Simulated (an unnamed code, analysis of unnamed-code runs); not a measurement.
# Charge state 0 of Cr_Al in AlP (F-43m), part 2 of 2

Wanted: the geometry of Cr_Al at charge 0 in AlP (F-43m), and the states that it brings. We take a cell of 64 host atoms with 1 Al taken out and 1 Cr put in.

unnamed code; plane-wave PAW DFT, PBE; relaxation and single points of a defect supercell.

So far: Starting point; Relaxing the atoms, PBE.

## Step 3: Single point on the relaxed structure

Level of this step: plane-wave PAW DFT, PBE; single point of a neutral defect supercell on the structure relaxed with PBE (unnamed code).

This run also reports how far each state near the gap is spread, and the spin density at the nuclei.

Input file q0_M3.point/input.yaml:

```yaml
crystal:
  checkpoint: "../q0_M3.relax_smeared.run"
  host: checkpoint
basis:
  ecutwfc: 420
  xc_grid: 2
hamiltonian:
  xc: pbe
kpoints:
  mp_grid: { grid: [1, 1, 1] }
magnetization:
  spin_polarized: true
  initial_magnetization: 3
  spin_locking: { lock_magnetization: hard }
scf:
  occupations: { method: fermi_dirac, width: 0.01 }
  max_iter: 80
output:
  forces: true
  eigenvalues: true
  charged_corrections:
    epsilon: 8.12
    static_epsilon: 10.38
    defect_position: [0.5, 0.5, 0.5]
  eigenstates: { localisation: true }
  populations: true
  efg: {}
  band_densities: [{ bands: [v1, v1] }, { bands: [c1, c1] }]
  write_density: true
  write_potential: true
  volumetric_format: npy
  elf: true
checkpoint:
  read: "../q0_M3.relax_smeared.run"
  write: "../q0_M3.point.run"
  compress: false
  write_wavefunctions: false
  write_every: 100000
```

Run with:

```
> dft run input.yaml --threads 4 --pin off --max-ram 7536MiB --backend cpu --events-out ev --progress --plain --runs-dir out
```

Numbers of over 12 decimals in the logs are rounded to 6 here.

Log:

```text
[...]
crystal.checkpoint: the structure is that of <dir>, a `relax` run, at its step 15: its result, under pbe at a charge of 0 e; 64 atoms read, 1 with a starting moment; crystal.structure_sha256 for this input is
[...]
Crystal: 64 atoms, lattice volume = 1336.253 Å³
Basis set: ecut = 420 eV, 26001 PW (Γ), exchange–correlation on 150×150×150 points (8 copies of the dense FFT grid, shifted against one another)
Bands: 199, of which v1, the nominal top of the filled ones, is band 134 counted from 1 (133 counted from 0)
Symmetry: 1 space group operations
[...]
k-points: 1
[...]
Stability of the state it starts from, as read at its close in the collinear treatment: not read negative (Ritz values of 1 − χ₀K, real part plus size of imaginary part, from 0.76 to 0.97, by its mixing steps under no symmetry); [...]
Starting moments: Σ|m| = 3 μB on 1 of 64 sites; this step starts from the density that it was given
[...]
SCF iter   1: F=—  HF=-44257.407481 eV  |F-HF|=—  |Δ(HF+E_count)|=         —  Δρ=6.44e-7 (↑6.44e-7 ↓3.45e-7)  dr2=2.29e-8  dr2_m=3.22e-10  M=3.000 μB ∫|m|=3.783 μB  β_m=0.30  ethr=2.72e-11  ⟨swp⟩=4.5  Hψ=947  notcnv=0
[...]
SCF iter   2: F=-44257.407481 eV  HF=-44257.407481 eV  |F-HF|=2.23e-8  |Δ(HF+E_count)|=  3.57e-10  Δρ=7.85e-7 (↑7.85e-7 ↓3.29e-7)  dr2=2.32e-8  dr2_m=6.90e-10  M=3.000 μB ∫|m|=3.783 μB  ethr=8.57e-12  ⟨swp⟩=8.5  Hψ=1852  notcnv=0
SCF 1 converged in 2 iterations: F = -44257.407481 eV  dr2 = 2.32e-8
[...]
SCF converged after 2 iterations
[...]
Magnetization: 3.0000 μB (135.0000 up, 132.0000 down)
Absolute magnetization: 3.7886 μB (∫|ρ↑−ρ↓|, with the PAW one-centre terms)
[...]
Per-site moments (μB) at R_I (Å): [(0.000169901, 0.983404), (0.000394593, 0.982334), (0.00025332, 0.981394), [... 61 left out ...]
Free energy (F): -44257.407481 eV
[...]
Internal energy: -44257.407479 eV  (E = F + TS)
E sigma→0 (E₀):  -44257.407480 eV
Entropy (-TS):   -0.000002 eV (-0.000 meV/atom)
Fermi energy:    5.919270 (↑ 5.919270, ↓ 5.655050) eV
[...]
--- Forces (eV/Å), atoms counted from 1 ---
  atom   1  Al    -0.00021744    -0.00005421     0.00000685
  atom   2  Al     0.00021344    -0.00021792    -0.00097167
  [... 5 atoms left out ...]
  atom   8  P      0.00120318    -0.00185608    -0.00275619
  [... 10 atoms left out ...]
  atom  19  Al     0.00009641    -0.00007919     0.00036273
  [... 7 atoms left out ...]
  atom  27  Al    -0.00019534     0.00044335    -0.00049877
  [... 3 atoms left out ...]
  atom  31  P      0.00178851     0.00076531     0.00174433
  [... 10 atoms left out ...]
  atom  42  Al    -0.00028455     0.00092622     0.00024668
  [... 3 atoms left out ...]
  atom  46  P      0.00019109     0.00207673    -0.00236543
  [... 4 atoms left out ...]
  atom  51  Al    -0.00019126    -0.00040428    -0.00073144
  [... 1 atom left out ...]
  atom  53  P     -0.00054975    -0.00129906     0.00122648
  [... 3 atoms left out ...]
  atom  57  Cr     0.00105848     0.00030217     0.00123121
  [... 1 atom left out ...]
  atom  59  Al    -0.00054287    -0.00009318     0.00061026
  [... 5 atoms left out ...]
  max |Σ_I F_I| component: 2.32e-6 eV/Å
--- PAW observables at the nuclei: V_zz in 10²¹ V/m², potentials from the cell's mean, atoms counted from 1 ---
  [... 14 lines on atoms farther from the defect left out ...]
  atom   8  P  V_zz =    -1.695882   η = 0.7253   by run symmetry: allowed
            electrostatic potential = -1493.108789 V   contact ρ = 16017.758094 e/Å³   contact ρ_s (e/Å³): all electrons -0.439498, valence -0.405683
  [... 20 lines on atoms farther from the defect left out ...]
  atom  19  Al V_zz =    +0.391072   η = 0.1212   by run symmetry: allowed
[...]
atom  27  Al V_zz =    +0.391550   η = 0.1217   by run symmetry: allowed
[...]
atom  31  P  V_zz =    -1.692503   η = 0.7258   by run symmetry: allowed
[...]
atom  42  Al V_zz =    +0.261157   η = 0.3355   by run symmetry: allowed
[...]
atom  46  P  V_zz =    -1.666967   η = 0.7384   by run symmetry: allowed
[...]
atom  51  Al V_zz =    +0.392239   η = 0.1310   by run symmetry: allowed
[...]
atom  53  P  V_zz =    -1.671153   η = 0.7353   by run symmetry: allowed
[...]
atom  57  Cr V_zz =    -0.145620   η = 0.2254   by run symmetry: allowed
[...]
atom  59  Al V_zz =    +0.391993   η = 0.1322   by run symmetry: allowed
[...]
--- Band table (eV) ---
[...]
--- Löwdin populations: 64 sites ---
  site symbol       q [e]    m [muB]
     0     Al      2.5880     0.0022
     1     Al      2.5879     0.0022
  [... 5 atoms left out ...]
     7      P      5.3651    -0.0786
  [... 10 atoms left out ...]
    18     Al      2.6120     0.0252
  [... 7 atoms left out ...]
    26     Al      2.6120     0.0252
  [... 3 atoms left out ...]
    30      P      5.3649    -0.0788
  [... 10 atoms left out ...]
    41     Al      2.6008     0.0190
  [... 3 atoms left out ...]
    45      P      5.3637    -0.0800
  [... 4 atoms left out ...]
    50     Al      2.6119     0.0253
  [... 1 atom left out ...]
    52      P      5.3639    -0.0798
  [... 3 atoms left out ...]
    56     Cr     13.3489     2.9870
  [... 1 atom left out ...]
    58     Al      2.6119     0.0253
  [... 5 atoms left out ...]
  spilling = 0.007213 (of n_electrons = 267.000000)
--- Band densities, each state counted as filled ---
  window                                       electrons  max residual (eV)  cut levels
  bands: [v1, v1]                    1.000000 + 1.000000             4.3e-5           1
  bands: [c1, c1]                    1.000000 + 1.000000             4.3e-5           1
```

Elapsed: 18 s, on 4 threads of Arm Neoverse V2, shared host; peak memory 1.7 GiB.

From eigenstates.tsv, first k-point; energies on the run's zero. The participation number counts the atoms that a state is spread over, of 64; bands count from 0.

| spin | band | energy (eV) | occupation | participation | largest share on | share |
| --- | --- | --- | --- | --- | --- | --- |
| down | 126 | 4.151 | 1.00 | 45.7 | Cr57 | 0.05 |
| down | 127 | 4.155 | 1.00 | 48.1 | P53 | 0.03 |
| down | 128 | 4.155 | 1.00 | 48.1 | P8 | 0.03 |
| down | 129 | 4.818 | 1.00 | 47.5 | P23 | 0.03 |
| down | 130 | 4.818 | 1.00 | 47.5 | P14 | 0.03 |
| down | 131 | 4.843 | 1.00 | 48.1 | P15 | 0.03 |
| down | 132 | 6.468 | 0.00 | 51.4 | Cr57 | 0.07 |
| down | 133 | 6.491 | 0.00 | 49.8 | Cr57 | 0.07 |
| down | 134 | 6.491 | 0.00 | 49.9 | Cr57 | 0.07 |
| down | 135 | 6.767 | 0.00 | 3.6 | Cr57 | 0.52 |
| down | 136 | 6.833 | 0.00 | 3.8 | Cr57 | 0.50 |
| up | 129 | 4.757 | 1.00 | 4.8 | Cr57 | 0.45 |
| up | 130 | 4.761 | 1.00 | 43.3 | Cr57 | 0.05 |
| up | 131 | 4.767 | 1.00 | 44.5 | Cr57 | 0.04 |
| up | 132 | 4.767 | 1.00 | 44.5 | P38 | 0.04 |
| up | 133 | 4.832 | 1.00 | 3.3 | Cr57 | 0.54 |
| up | 134 | 5.803 | 1.00 | 5.6 | Cr57 | 0.40 |
| up | 135 | 6.042 | 0.00 | 5.6 | Cr57 | 0.39 |
| up | 136 | 6.043 | 0.00 | 5.6 | Cr57 | 0.39 |
| up | 137 | 6.638 | 0.00 | 49.4 | Cr57 | 0.07 |
| up | 138 | 6.638 | 0.00 | 49.4 | Cr57 | 0.07 |
| up | 139 | 6.653 | 0.00 | 50.9 | Cr57 | 0.07 |

Under PBE at the zone centre alone, the highest filled state is spin up, spread over 6 of 64 atoms, and the lowest empty one, 0.24 eV above it, is spin up, spread over 6 of 64 atoms.

Valence electrons by atom (Löwdin), nearest atoms first, with the excess over far atoms of the same element, which can also hold differences between inequivalent host sites (the log counts sites from 0):

| atom | distance from the centre (Å) | electrons | excess |
| --- | --- | --- | --- |
| Cr57 | 0.01 | 13.349 | - |
| P31 | 2.36 | 5.365 | 0.016 |
| P46 | 2.36 | 5.364 | 0.015 |
| P8 | 2.36 | 5.365 | 0.016 |
| P53 | 2.37 | 5.364 | 0.015 |
| Al27 | 3.84 | 2.612 | 0.022 |
| Al59 | 3.84 | 2.612 | 0.022 |
| Al19 | 3.85 | 2.612 | 0.022 |

The largest moments in the atoms' spheres: Cr57 2.49, P46 -0.04, P53 -0.04, P31 -0.04, P8 -0.04, P29 -0.01 μB.

Isotropic hyperfine couplings from the contact spin densities (Fermi contact term with core polarisation, no dipolar part), the largest:

| atom | isotope | distance from the centre (Å) | contact spin density (e/Å³) | A (MHz) |
| --- | --- | --- | --- | --- |
| P46 | 31P | 2.36 | -0.442 | -39.5 |
| P53 | 31P | 2.37 | -0.441 | -39.5 |
| P31 | 31P | 2.36 | -0.440 | -39.3 |
| P8 | 31P | 2.36 | -0.439 | -39.3 |
| Cr57 | 53Cr | 0.01 | -1.22 | 15.3 |
| Al59 | 27Al | 3.84 | 0.219 | 12.6 |
| Al51 | 27Al | 3.85 | 0.218 | 12.6 |
| Al27 | 27Al | 3.84 | 0.218 | 12.5 |
| Al19 | 27Al | 3.85 | 0.217 | 12.5 |
| Al60 | 27Al | 3.91 | 0.167 | 9.6 |

Spin density in the ac plane at fractional y = 0.500, through the centre, with atoms of Al and Cr within 0.45 Å of it.

Ten even steps from '_' (0.0 e/Å³) to '@' (3.3 e/Å³), each cell a mean:
```
______________________________________________________________
______________________________________________________________
______________________________________________________________
______________________________________________________________
______________________________________________________________
______________________________________________________________
______________________________________________________________
______________________________________________________________
______________________________________________________________
______________________________________________________________
____________________________..--::..__________________________
__________________________..==@@##--__________________________
__________________________..--##++::__________________________
______________________________....____________________________
______________________________________________________________
______________________________________________________________
______________________________________________________________
______________________________________________________________
______________________________________________________________
______________________________________________________________
______________________________________________________________
______________________________________________________________
______________________________________________________________
______________________________________________________________
```
Columns run along a (11.0 Å), rows up along c (11.0 Å). Atoms in or near the plane, at fractional coordinates: Al at (0.00, 0.00), Al at (0.25, 0.25), Al at (0.00, 0.50), Al at (0.25, 0.75), Al at (0.50, 0.00), Al at (0.75, 0.25), Cr at (0.50, 0.50), Al at (0.75, 0.75).

Electrostatic potential energy in the ac plane at fractional y = 0.500, through the centre, with atoms of Al and Cr within 0.45 Å of it. With pseudopotentials it is smooth inside the atoms' cores, unlike the true potential.

Values in eV, 13 rows by 16 columns, each cell a mean:
```
 -8  -1   8   9   9   8   3  -8  -8  -1   8   9   9   8   3  -8
  5   7   7   6   6   7   7   6   5   7   7   6   6   7   7   6
  9   9   4  -7  -8  -1   8   9   9   8   3  -7  -8   1   8   9
  9   9   2  -8  -6  -4   8   9   9   9   1  -8  -7  -2   8   9
  7   8   7   2   0   5   8   8   8   8   7   2   1   6   7   8
 -6   2   8   9   9   8   5  -6  -8   2   8   9   9   8   5  -5
 -5  -4   8   9  10   9   1 -13 -13  -5   8   9   9   9   1  -8
 -3   4   8   8   8   8   6  -2  -4   4   8   8   8   8   6  -2
  8   8   6  -1  -4   4   8   9   9   8   6  -2  -3   4   8   8
  9   9   2  -8  -4  -5   8   9  10   9   0  -7  -5  -3   8   9
  9   8   5  -5  -6   2   8   9   9   8   4  -5  -6   3   8   9
  2   6   7   8   7   8   7   3   2   6   7   8   8   8   7   3
 -7  -3   8   9   9   9   2  -8  -7  -3   8   9   9   9   2  -8
```
Columns run along a (11.0 Å; values clipped at the 3rd and 97th percentile), rows up along c (11.0 Å). Atoms in or near the plane, at fractional coordinates: Al at (0.00, 0.00), Al at (0.25, 0.25), Al at (0.00, 0.50), Al at (0.25, 0.75), Al at (0.50, 0.00), Al at (0.75, 0.25), Cr at (0.50, 0.50), Al at (0.75, 0.75).

ELF in the ac plane at fractional y = 0.500, through the centre, with atoms of Al and Cr within 0.45 Å of it. It is the smooth field of the valence electrons, not physical close to the nuclei.

Values, 13 rows by 16 columns, each cell a mean:
```
0.21 0.55 0.32 0.08 0.05 0.22 0.53 0.32 0.21 0.54 0.31 0.08 0.05 0.23 0.54 0.32
0.33 0.60 0.62 0.39 0.30 0.58 0.62 0.41 0.33 0.59 0.61 0.39 0.31 0.58 0.63 0.42
0.06 0.23 0.53 0.35 0.23 0.59 0.36 0.09 0.06 0.26 0.58 0.34 0.24 0.56 0.33 0.09
0.03 0.15 0.43 0.22 0.13 0.40 0.23 0.05 0.03 0.15 0.42 0.18 0.15 0.44 0.23 0.05
0.23 0.49 0.66 0.52 0.36 0.62 0.49 0.20 0.14 0.40 0.62 0.45 0.41 0.66 0.56 0.30
0.31 0.64 0.43 0.16 0.09 0.28 0.31 0.34 0.41 0.28 0.33 0.14 0.11 0.34 0.62 0.44
0.10 0.36 0.20 0.04 0.02 0.10 0.18 0.70 0.82 0.27 0.13 0.04 0.02 0.12 0.38 0.14
0.37 0.67 0.50 0.23 0.15 0.37 0.38 0.26 0.28 0.32 0.42 0.20 0.17 0.42 0.65 0.49
0.16 0.41 0.66 0.53 0.34 0.64 0.46 0.17 0.12 0.36 0.63 0.45 0.40 0.68 0.49 0.22
0.02 0.12 0.38 0.15 0.11 0.35 0.20 0.04 0.02 0.13 0.37 0.13 0.12 0.37 0.19 0.03
0.09 0.32 0.60 0.44 0.31 0.66 0.44 0.14 0.09 0.33 0.64 0.44 0.32 0.63 0.41 0.14
0.38 0.65 0.58 0.31 0.23 0.50 0.65 0.48 0.38 0.64 0.57 0.30 0.23 0.51 0.66 0.48
0.15 0.45 0.25 0.05 0.03 0.16 0.45 0.22 0.15 0.45 0.25 0.05 0.03 0.17 0.45 0.22
```
Columns run along a (11.0 Å), rows up along c (11.0 Å). Atoms in or near the plane, at fractional coordinates: Al at (0.00, 0.00), Al at (0.25, 0.25), Al at (0.00, 0.50), Al at (0.25, 0.75), Al at (0.50, 0.00), Al at (0.75, 0.25), Cr at (0.50, 0.50), Al at (0.75, 0.75).

From the caveats of place-levels on the PBE run of this state at the zone centre alone, each cut to its opening words:

- charge 0 (3 μB): its only k-point is the zone centre, where a defect's energies can be off by tenths of an eV or more
- charge 0 (3 μB): flagged: stability check not made

## Step 4: Outcome

| Property | Result |
| --- | --- |
| charge | 0 |
| total moment | 3.00 μB, locked in the input |
| energy gained in the first finished relaxation of this state as set up | 0.92 eV, from the randomly displaced start |
| largest displacement from the ideal sites | 0.08 Å |
| neighbours of Cr57 | P 2.36, P 2.36, P 2.36, P 2.36, Al 3.84, Al 3.84, Al 3.85, Al 3.85 Å |
| move of Cr57 off its site | 0.00 Å |
| highest filled state at the first k-point | spin up, spread over 6 of 64 atoms |
| lowest empty state at the first k-point | 0.24 eV above it, spin up, spread over 6 of 64 atoms |
| largest moment in an atom's sphere | 2.49 μB on Cr57 |
| largest contact hyperfine coupling | -40 MHz (31P, P46) |

What this shows: At charge 0 the cell relaxes by 0.92 eV from its start (a figure that depends in part on that start) in its first finished relaxation; after the last one (PBE) atoms stand up to 0.08 Å from the ideal sites; at the first k-point the highest filled state is spread over 6 of 64 atoms and the lowest empty one lies 0.24 eV above it. place-levels (PBE) holds charge 0 at 3 μB. The energy fell by 0.916 eV from the randomly displaced start; against the sites as typed, P8 ends farthest off, by 0.08 Å, once the mean shift is taken out. Limits: sampling at the zone centre alone can move energies of charged and open-shell states by tenths of an eV or more in cells of this size; PBE makes the gap too small and tends to spread out bound carriers.

[Logs are printed without paths, hosts, clocks, repeated set-up lines and the standing remarks that a program may print on its own settings, such as how far it seeks lower states.]

[Hosts, paths, dates, database ids (printed as entryN), source tags and the programs' standing remarks are cut or masked in the printed files.]

[A defect's name tells the site on which it was built; relaxed atoms can leave that site.]

[For some hosts the program warned that the k-mesh of the response run may be too coarse for force constants and the static dielectric constant; such warnings are not shown here.]
